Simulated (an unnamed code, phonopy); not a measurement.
# Mg3Sb2: B_T against temperature, fitted and tested on a withheld row

The database entry behind the starting cell differs from later determinations by our own check (about 0.5 % long), so it need not match the best structure at ambient conditions.

System: Mg3Sb2, 3 Mg and 2 Sb in the cell, space group P-3m1. Cell as run: a = 4.499, b = 4.499, c = 7.116 Å, angles 90.0, 90.0, 120.0°, 5 atoms. From the study “Grüneisen parameters and expansion of Mg3Sb2 (P-3m1)”.

Method: DFT LDA, scalar-relativistic, plane waves, PAW; PAW set soft_1 (unnamed code). Settings shared by all rows: cutoff 420 eV, Gaussian occupations.

Phonopy-qha, vinet fit of F(V) at each temperature; no electronic free energy.

The table, with one value held back:

```tsv
temperature (K)	B_T (GPa)
75	46.22
100	45.86
125	45.46
150	45.05
175	44.62
200	44.17
225	43.72
250	43.25
275	42.78
300	42.29
325	41.80
350	41.30
375	40.78
400	40.26
425	39.73
450	39.18
475	38.63
500	38.07
525	37.50
550	36.91
575	36.32
600	?
```

**Question.** Choose a law, fit it, and give the withheld B_T (temperature = 600 K).

**Law.** Once most modes are excited, both the growth of the volume and the vibrations' own part of the curvature go almost in proportion to T, so B_T is close to a straight line. Only rows from 300 K up are used. In symbols, B_T = c0 + c1 τ, τ = T/100 K, with B_T in GPa.

**Fit.** Least squares on 12 rows: the means are 4.375 for τ and 39.3975 for the value; the sums about the means are Sxx = 8.9375 and Sxy = -19.4087. So c1 = Sxy/Sxx = -2.1716 and c0 = 39.3975 − c1 × 4.375 = 48.8983.

```tsv
temperature (K)	τ	computed	fit	computed − fit
300	3	42.29	42.383	-0.093
325	3.25	41.80	41.841	-0.041
350	3.5	41.30	41.298	0.002
375	3.75	40.78	40.755	0.025
400	4	40.26	40.212	0.048
425	4.25	39.73	39.669	0.061
450	4.5	39.18	39.126	0.054
475	4.75	38.63	38.583	0.047
500	5	38.07	38.040	0.030
525	5.25	37.50	37.497	0.003
550	5.5	36.91	36.954	-0.044
575	5.75	36.32	36.412	-0.092
```

The modulus falls by 2.17 GPa for each 100 K, 5.1 % of its value at 300 K.

**Prediction.** At temperature = 600 K, τ = 6, so the law predicts 35.869 GPa. The computed value is 35.71 GPa, 0.159 below the prediction (0.4 % of it). The row lies beyond the fitted rows, so this is an extrapolation. The miss is 3 times the rms residual of the fit, 0.053.

Wall times in the study that this comes from, which may hold more runs than are used here (unnamed code, LDA, Mg3Sb2, 5 atoms, cutoff 420 eV), all on 8 threads of Arm Neoverse V1, shared host:

| run | k-mesh | q-mesh | runs | wall time |
| --- | --- | --- | --- | --- |
| SCF | 6×6×4 | – | 1 | 1.6 s |
| cell relaxation | 9×9×6 | – | 1 | 10 s |
| cell relaxation | 10×10×6 | – | 6 | 7.3 to 16 s each |
| DFPT phonons | 10×10×6 | 2×2×1 | 6 | 2.1 to 2.3 min each |

[Logs are printed without paths, hosts, clocks, repeated set-up lines and the standing remarks that a program may print on its own settings, such as how far it seeks lower states.]

[Hosts, paths, dates, database ids (printed as entryN), source tags and the programs' standing remarks are cut or masked in the printed files.]

[A step with changed settings may run another functional than the one named; its input shows which.]

[Pressures of single members of a volume series are the stress at the run's cutoff; with an incomplete basis they can lie off −dE/dV of the same runs, and they are not shown converged.]
